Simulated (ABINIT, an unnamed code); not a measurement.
## KIO3 (R3): G0W0 on several meshes in ABINIT

Aim: the GW shift of KIO3 (R3) against the k mesh.

Calculated with ABINIT 10.8.3; PBEsol and many-body steps on it, plane waves.

Most raw output is cut from this account.

## (1) Set-up

Symmetry: R3, No. 146, trigonal system. The conventional cell has a = 6.310 Å, b = 6.310 Å, c = 8.037 Å, α = 90.00°, β = 90.00°, γ = 120.00°. Nearest to K lie 12 O at 2.99 to 3.54 Å. Nearest to I lie 3 O at 1.84 Å. Nearest to O lie 2 I at 1.84 to 2.72 Å and 4 K at 2.99 to 3.54 Å. Farther neighbours and most contacts between anions are not listed.

The cell and positions are those that the Materials Project relaxed with its own functionals (PBE, PBE+U or r2SCAN), kept fixed. Spin-orbit coupling is left out unless a step names it.

## (2) Empty states on the mesh, 2×2×2 mesh, 183 bands

This step: ABINIT 10.8.3; DFT, PBEsol, plane waves, norm-conserving pseudopotentials.

The sums over transitions need many empty states on a uniform mesh; this step solves for them.

Contents of run.abi:

```
acell 3*1.0 Angstrom
rprim 
  3.155098949409 1.821597227778 2.678999402088
  -3.155098949409 1.821597227778 2.678999402088
  0.000000000000 -3.643194455506 2.678999402123
ntypat 3
znucl 19 53 8
natom 5
typat 1 2 3 3 3
xred 
  0.505789000000 0.505789000000 0.505789000000
  0.004742000000 0.004742000000 0.004742000000
  0.599984000000 0.035378000000 0.057337000000
  0.035378000000 0.057337000000 0.599984000000
  0.057337000000 0.599984000000 0.035378000000
pp_dirpath "pseudos"
pseudos "K.upf, I.upf, O.upf"
ecut 36
ngkpt 2 2 2
nshiftk 1
shiftk 0 0 0
kptopt 1
chksymbreak 0
iscf -2
irdden 1
istwfk *1
nband 183
nbdbuf 16
tolwfr 1e-09
nstep 60
prtvol 0
indata_prefix "in"
outdata_prefix "out"
tmpdata_prefix "tmp"
```

The run is started by

```bash
OMP_NUM_THREADS=1 mpirun -n 4 abinit run.abi > log
```

Elapsed: 39 s, on 4 MPI ranks of Arm Neoverse V2, shared host; peak memory 0.41 GiB.

This step gave:

| Property | Result |
| --- | --- |
| gap | 2.457 eV |
| k of the valence top | 0.5, 0.5, 0.5 |
| k of the conduction bottom | 0.5, 0.5, 0.5 |
| least direct gap | 2.457 eV |
| k points computed | 4 |
| lowest point of the top converged band, above the valence top | 72.8705 eV |

On this mesh the gap is 2.457 eV.

The density comes from a self-consistent run that is not shown.

## (3) Screening, 2×2×2 mesh, 78 bands, screening to 114.3 eV

The RPA dielectric matrix is built and inverted for each q.

This step: RPA screening on PBEsol, plane waves, norm-conserving pseudopotentials.

run.abi, as its differences from that of step 2:

```diff
@@ -23,10 +23,11 @@
 chksymbreak 0
-iscf -2
-irdden 1
 istwfk *1
-nband 183
-nbdbuf 16
-tolwfr 1e-09
-nstep 60
-prtvol 0
+occopt 1
+irdwfk 1
+optdriver 3
+nband 78
+ecuteps 4.2
+inclvkb 2
+awtr 1
+symchi 1
 indata_prefix "in"
```

The job ended after 8.9 s (4 MPI ranks; peak memory 0.69 GiB).

Numbers from this step:

- ε∞ with local fields, on this mesh, along the program's q direction: 4.286
- the same without local fields: 5.071
- plasma frequency: 22.53 eV
- plane waves in the screening matrix: 251

Local fields lower ε∞ by 15 %. On a Γ-centred mesh this coarse the value itself is usually too large, while a short band sum pulls it down.

## (4) 2×2×2

The self-energy is evaluated for the states that the input lists, and the levels follow from it, in one-shot runs by the linearised quasiparticle equation.

This step: G0W0 on PBEsol, plane waves, norm-conserving pseudopotentials.

run.abi, as its differences from that of step 3:

```diff
@@ -26,8 +26,17 @@
 irdwfk 1
-optdriver 3
+optdriver 4
 nband 78
+gwcalctyp 0
+ecutsigx 36
+symsigma 1
+nkptgw 2
+kptgw 
+  0.5000000000 0.5000000000 0.5000000000
+  0.0000000000 0.0000000000 0.0000000000
+bdgw 
+  16 19
+  15 20
 ecuteps 4.2
-inclvkb 2
-awtr 1
-symchi 1
+irdscr 1
+ppmodel 1
 indata_prefix "in"
```

The job ended after 4.9 s (4 MPI ranks; peak memory 0.48 GiB; 19 s of CPU time).

This step gave:

| Quantity | Value |
| --- | --- |
| G0W0 gap on the points computed | 4.195 eV |
| starting gap on the mesh | 2.457 eV |
| k of the valence top | 0.5, 0.5, 0.5 |
| k of the conduction bottom | 0.5, 0.5, 0.5 |
| Z at the valence top | 0.785 |
| Z at the conduction bottom | 0.811 |
| least direct G0W0 gap on the computed points | 4.195 eV |

The gap on the mesh goes from 2.46 eV to 4.20 eV, a correction of +1.74 eV.

## (5) Empty states on the mesh, 4×4×4 mesh, 84 bands

This step: DFT, PBEsol, plane waves, norm-conserving pseudopotentials.

run.abi, as its differences from that of step 4:

```diff
@@ -18,3 +18,3 @@
 ecut 36
-ngkpt 2 2 2
+ngkpt 4 4 4
 nshiftk 1
@@ -23,20 +23,10 @@
 chksymbreak 0
+iscf -2
+irdden 1
 istwfk *1
-occopt 1
-irdwfk 1
-optdriver 4
-nband 78
-gwcalctyp 0
-ecutsigx 36
-symsigma 1
-nkptgw 2
-kptgw 
-  0.5000000000 0.5000000000 0.5000000000
-  0.0000000000 0.0000000000 0.0000000000
-bdgw 
-  16 19
-  15 20
-ecuteps 4.2
-irdscr 1
-ppmodel 1
+nband 84
+nbdbuf 6
+tolwfr 1e-09
+nstep 60
+prtvol 0
 indata_prefix "in"
```

Wall time 49 s (4 MPI ranks); peak memory 0.41 GiB; 3.3 min of CPU time.

This step gave:

```
gap                                                           : 2.457 eV
k of the valence top                                          : 0.5, 0.5, 0.5
k of the conduction bottom                                    : 0.5, 0.5, 0.5
least direct gap                                              : 2.457 eV
k points computed                                             : 14
lowest point of the top converged band, above the valence top : 38.83 eV
```

On this mesh the gap is 2.457 eV.

## (6) Screening, 4×4×4 mesh, 78 bands, screening to 114.3 eV

This step: RPA screening on PBEsol, plane waves, norm-conserving pseudopotentials.

run.abi, as its differences from that of step 5:

```diff
@@ -23,10 +23,11 @@
 chksymbreak 0
-iscf -2
-irdden 1
 istwfk *1
-nband 84
-nbdbuf 6
-tolwfr 1e-09
-nstep 60
-prtvol 0
+occopt 1
+irdwfk 1
+optdriver 3
+nband 78
+ecuteps 4.2
+inclvkb 2
+awtr 1
+symchi 1
 indata_prefix "in"
```

It took 97 s on 4 MPI ranks; peak memory 1.6 GiB.

This step gave:

```yaml
eps_infinity_with_local_fields_on_this_mesh_along_the_program_s_q_direction: 3.432
the_same_without_local_fields: 3.966
plasma_frequency: 22.53 eV
plane_waves_in_the_screening_matrix: 251
```

## (7) 4×4×4

This step: G0W0 on PBEsol, plane waves, norm-conserving pseudopotentials.

run.abi, as its differences from that of step 6:

```diff
@@ -26,8 +26,17 @@
 irdwfk 1
-optdriver 3
+optdriver 4
 nband 78
+gwcalctyp 0
+ecutsigx 36
+symsigma 1
+nkptgw 2
+kptgw 
+  0.5000000000 0.5000000000 0.5000000000
+  0.0000000000 0.0000000000 0.0000000000
+bdgw 
+  16 19
+  15 20
 ecuteps 4.2
-inclvkb 2
-awtr 1
-symchi 1
+irdscr 1
+ppmodel 1
 indata_prefix "in"
```

It took 11 s on 4 MPI ranks; peak memory 1.2 GiB.

This step gave:

| Property | Result |
| --- | --- |
| G0W0 gap on the points computed | 4.125 eV |
| starting gap on the mesh | 2.457 eV |
| k of the valence top | 0.5, 0.5, 0.5 |
| k of the conduction bottom | 0.5, 0.5, 0.5 |
| Z at the valence top | 0.787 |
| Z at the conduction bottom | 0.813 |
| least direct G0W0 gap on the computed points | 4.125 eV |

Against G0W0 in ABINIT (2×2×2 mesh, 78 bands, screening to 114.3 eV, Godby-Needs plasmon pole), the gap moves by −0.070 eV.

## (8) Side by side

Times are wall times on 4 MPI ranks of Arm Neoverse V2, shared host, good to a factor of about two. A run's time includes the screening step that it read.

```
  run   mesh  bands  screening cutoff (eV)  DFT gap (eV)  gap on the mesh (eV)  direct (eV)  ε∞ used     time
2×2×2  2×2×2     78                  114.3         2.457                 4.195        4.195     4.29     14 s
4×4×4  4×4×4     78                  114.3         2.457                 4.125        4.125     3.43  1.8 min
```

## (9) What came out

```
2×2×2        : 4.195 eV
4×4×4        : 4.125 eV
known limits : not at the basis limit; no spin-orbit coupling; coarse k mesh
```

4×4×4: −0.070 eV against 2×2×2. Bands and cutoff are finite, so the gap is not at the basis limit. The miss can reach some tenths of an eV and take either sign; the mesh is an error of its own. In the G0W0 runs levels were corrected at 2 k points alone, so a gap called «on the mesh» is the least over those, and an edge elsewhere would be missed. The 2×2×2 mesh is coarse for this cell, which bears on the long-range parts of exchange and screening. The many-body steps are scalar-relativistic: spin-orbit coupling is not in them.

[Paths, hosts, dates, memory and timing lines, banners, echoed tables and standing remarks are left out of the program output.]

[Logs are printed without paths, hosts, clocks, repeated set-up lines and the standing remarks that a program may print on its own settings, such as how far it seeks lower states.]

[Runs of the session that timed out or met a known fault of the program may be left out.]

[Hosts, paths, dates, database ids (printed as entryN), source tags and the programs' standing remarks are cut or masked in the printed files.]

[G0W0 gaps are taken among the corrected bands and points alone; a level outside them can change the order at an edge.]

[Where the unnamed code stands beside ABINIT at settings called matched, ABINIT's density can come from a denser mesh and the files from another edition; pairs whose starting gaps differed by over 0.03 eV were left out, so agreement reads better than it is.]
